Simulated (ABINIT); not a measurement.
# SnS2 (P6_3mc): a self-consistent loop beyond G0W0, cycle by cycle, part 3 of 3

Aim: iterate the self-energy on SnS2 (P6_3mc) and follow the gap from cycle to cycle.

ABINIT 10.8.3; LDA and many-body steps on it, plane waves. Known limits of the many-body steps: not at the basis limit; no spin-orbit coupling; coarse k mesh.

So far. Step 8 (evGW0, cycle 4): Against the cycle before, the gap moves by −0.004 eV. Step 11 (evGW, cycle 1): Against G0W0 in ABINIT (3×3×1 mesh, 232 bands, screening to 106.1 eV, Godby-Needs plasmon pole), the gap moves by +0.333 eV.

## (13) Screening, 3×3×1 mesh, 232 bands, screening to 106.1 eV

This step: RPA screening on LDA from quasiparticle energies, plane waves, norm-conserving pseudopotentials.

File run.abi:

```
acell 3*1.0 Angstrom
rprim 
  3.675846880480 -0.000000000020 0.000000000000
  -1.837923440222 3.183376778928 0.000000000000
  0.000000000000 0.000000000000 12.338948620000
ntypat 2
znucl 50 16
natom 6
typat 1 1 2 2 2 2
xred 
  0.333333333333 0.666666666667 0.625000000000
  0.666666666667 0.333333333333 0.125000000000
  0.666666666667 0.333333333333 0.743404120000
  0.333333333333 0.666666666667 0.243404120000
  0.000000000000 0.000000000000 0.006587810000
  0.000000000000 0.000000000000 0.506587810000
pp_dirpath "pseudos"
pseudos "Sn.upf, S.upf"
ecut 38
ngkpt 3 3 1
nshiftk 1
shiftk 0 0 0
kptopt 1
chksymbreak 0
istwfk *1
occopt 1
irdwfk 1
optdriver 3
nband 232
ecuteps 3.9
inclvkb 2
awtr 1
symchi 1
irdqps 1
gwcalctyp 10
nqptdm 2
qptdm 
  0.3333333333 0.0000000000 0.0000000000
  0.3333333333 0.3333333333 0.0000000000
indata_prefix "in"
outdata_prefix "out"
tmpdata_prefix "tmp"
```

File mrgscr.stdin:

```
2
merged
q0_SCR
out_SCR
1
```

Started as:

```sh
$ OMP_NUM_THREADS=1 mpirun -n 4 abinit run.abi > log; mrgscr < mrgscr.stdin
```

Numbers of over 12 decimals in the logs are rounded to 6 here.

The program printed:

```text
.Version 10.8.3 of ABINIT. v10.8.2 released Aug 2026.

 Symmetries : space group P6_3 m c (#186); Bravais hP (primitive hexag.)
[... echo of the input left out ...]
== DATASET  1 ==================================================================
-   mpi_nproc: 4, omp_nthreads: 1 (-1 if OMP is not activated)

--- !DatasetInfo
iteration_state: {dtset: 1, }
dimensions: {natom: 6, nkpt: 3, mband: 232, nsppol: 1, nspinor: 1, nspden: 1, mpw: 11033, }
cutoff_energies: {ecut:  38.0, pawecutdg:  -1.0, }
[...]
q-point number  2        q = ( 0.333333, 0.333333, 0.000000) [r.l.u.]
--------------------------------------------------------------------------------
[... chi0 elements left out ...]
  Average fulfillment of the sum rule on Im[epsilon] for q-point    3 :     64.72  [%]

== END DATASET(S) ==============================================================
================================================================================

 -outvars: echo values of variables after computation  --------
           etotal      0.0000000000E+00
            nband         232
             nkpt           3
          spgroup         186
 [... the other variables as echoed above ...]

 Calculation completed.
```

Wall time 27 s (4 MPI ranks of Arm Neoverse V1, shared host); peak memory 1.3 GiB.

This step gave:

```
plasma frequency                    : 25.48 eV
plane waves in the screening matrix : 339
```

This screening reads the quasiparticle levels of the cycle before.

## (14) evGW, cycle 2

This step: evGW on LDA, plane waves, norm-conserving pseudopotentials.

run.abi, as its differences from that of step 13:

```diff
@@ -27,14 +27,20 @@
 irdwfk 1
-optdriver 3
+optdriver 4
 nband 232
-ecuteps 3.9
-inclvkb 2
-awtr 1
-symchi 1
-irdqps 1
 gwcalctyp 10
-nqptdm 2
-qptdm 
+ecutsigx 38
+symsigma 1
+nkptgw 3
+kptgw 
+  0.0000000000 0.0000000000 0.0000000000
   0.3333333333 0.0000000000 0.0000000000
   0.3333333333 0.3333333333 0.0000000000
+bdgw 
+  23 40
+  23 40
+  23 40
+ecuteps 3.9
+irdscr 1
+ppmodel 1
+irdqps 1
 indata_prefix "in"
```

Started as:

```sh
$ OMP_NUM_THREADS=1 mpirun -n 4 abinit run.abi > log
```

The program printed:

```text
.Version 10.8.3 of ABINIT. v10.8.2 released Aug 2026.

 Symmetries : space group P6_3 m c (#186); Bravais hP (primitive hexag.)
[... echo of the input left out ...]
== DATASET  1 ==================================================================
-   mpi_nproc: 4, omp_nthreads: 1 (-1 if OMP is not activated)

--- !DatasetInfo
iteration_state: {dtset: 1, }
dimensions: {natom: 6, nkpt: 3, mband: 232, nsppol: 1, nspinor: 1, nspden: 1, mpw: 11033, }
cutoff_energies: {ecut:  38.0, pawecutdg:  -1.0, }
[...]
Convergence of QP corrections
 >>>>> For spin  1 <<<<<
.  kptgw no:  1; Maximum DeltaE = (   0.000   0.000) for band index:  2
.  kptgw no:  2; Maximum DeltaE = (     NaN     NaN) for band index:  1
.  kptgw no:  3; Maximum DeltaE = (   0.001  -0.000) for band index:  1

== END DATASET(S) ==============================================================
================================================================================

 -outvars: echo values of variables after computation  --------
           etotal      0.0000000000E+00
            nband         232
             nkpt           3
          spgroup         186
 [... the other variables as echoed above ...]

 Calculation completed.
```

Elapsed: 96 s, on 4 MPI ranks; peak memory 2.3 GiB.

This step gave:

```yaml
quasiparticle_gap_on_the_points_computed: 3.280 eV
gap_of_the_density_functional_on_the_mesh: 1.805 eV
k_of_the_valence_top: 0, 0, 0
k_of_the_conduction_bottom: 0.3333, 0, 0
least_direct_quasiparticle_gap_on_the_computed_points: 3.307 eV
```

Against the cycle before, the gap moves by +0.004 eV.

## (15) The runs together

Times are wall times on 4 MPI ranks of Arm Neoverse V1, shared host. The host was busy with other work, so they are no guide to cost. A run's time includes the screening step that it read.

| run | mesh | bands | screening cutoff (eV) | DFT gap (eV) | gap on the mesh (eV) | direct (eV) | ε∞ used | time |
| --- | --- | --- | --- | --- | --- | --- | --- | --- |
| G0W0 | 3×3×1 | 232 | 106.1 | 1.805 | 2.943 | 2.987 | 13.28 | 99 s |
| evGW0, cycle 1 | 3×3×1 | 232 | 106.1 | 1.805 | 3.271 | 3.303 | 13.28 | 2.9 min |
| evGW0, cycle 2 | 3×3×1 | 232 | 106.1 | 1.805 | 3.067 | 3.098 | 13.28 | 2.9 min |
| evGW0, cycle 3 | 3×3×1 | 232 | 106.1 | 1.805 | 3.095 | 3.127 | 13.28 | 2.9 min |
| evGW0, cycle 4 | 3×3×1 | 232 | 106.1 | 1.805 | 3.091 | 3.124 | 13.28 | 2.9 min |
| evGW, cycle 1 | 3×3×1 | 232 | 106.1 | 1.805 | 3.276 | 3.303 | 10.24 | 3 min |
| evGW, cycle 2 | 3×3×1 | 232 | 106.1 | 1.805 | 3.280 | 3.307 | 9.94 | 3 min |

## (16) Summary of results

* G0W0: 2.943 eV
* evGW0, cycle 1: 3.271 eV
* evGW0, cycle 2: 3.067 eV
* evGW0, cycle 3: 3.095 eV
* evGW0, cycle 4: 3.091 eV
* evGW, cycle 1: 3.276 eV
* evGW, cycle 2: 3.280 eV
* known limits: not at the basis limit; no spin-orbit coupling; coarse k mesh

**Reading.** Only the bands that the input lists are updated; the others, empty or deep, keep the functional's energies or take a rigid shift. The evGW loop starts from the last levels of evGW0, so its cycles and time come on top of those. evGW0 ends at 3.09 eV, +0.15 eV from G0W0, after 4 cycles that took 6.4 min beside the first screening; the last moved the gap by 0.004 eV. evGW ends at 3.28 eV, +0.34 eV from G0W0, after 2 cycles that took 6 min beside the first screening; the last moved the gap by 0.004 eV. The first cycle of evGW0 takes the full correction, without the factor Z, so it overshoots the one-shot value. Bands and cutoff are finite, so the gap is not at the basis limit. The miss can reach some tenths of an eV and take either sign; the mesh is an error of its own. In the G0W0 runs levels were corrected at 2 k points alone, so a gap called «on the mesh» is the least over those, and an edge elsewhere would be missed. A denser mesh or path gives a starting gap of 1.23 eV: the GW mesh misses a band edge, so its gaps are not the fundamental one. The 3×3×1 mesh is coarse for this cell, which bears on the long-range parts of exchange and screening. In the updated screening the q = 0 part is built from Kohn-Sham bands under a rigid shift, the other q from the quasiparticle levels. The many-body steps are scalar-relativistic: spin-orbit coupling is not in them.

[Paths, hosts, dates, memory and timing lines, banners, echoed tables and standing remarks are left out of the program output.]

[Logs are printed without paths, hosts, clocks, repeated set-up lines and the standing remarks that a program may print on its own settings, such as how far it seeks lower states.]

[Runs of the session that timed out or met a known fault of the program may be left out.]

[Hosts, paths, dates, database ids (printed as entryN), source tags and the programs' standing remarks are cut or masked in the printed files.]

[G0W0 gaps are taken among the corrected bands and points alone; a level outside them can change the order at an edge.]

[Where the unnamed code stands beside ABINIT at settings called matched, ABINIT's density can come from a denser mesh and the files from another edition; pairs whose starting gaps differed by over 0.03 eV were left out, so agreement reads better than it is.]
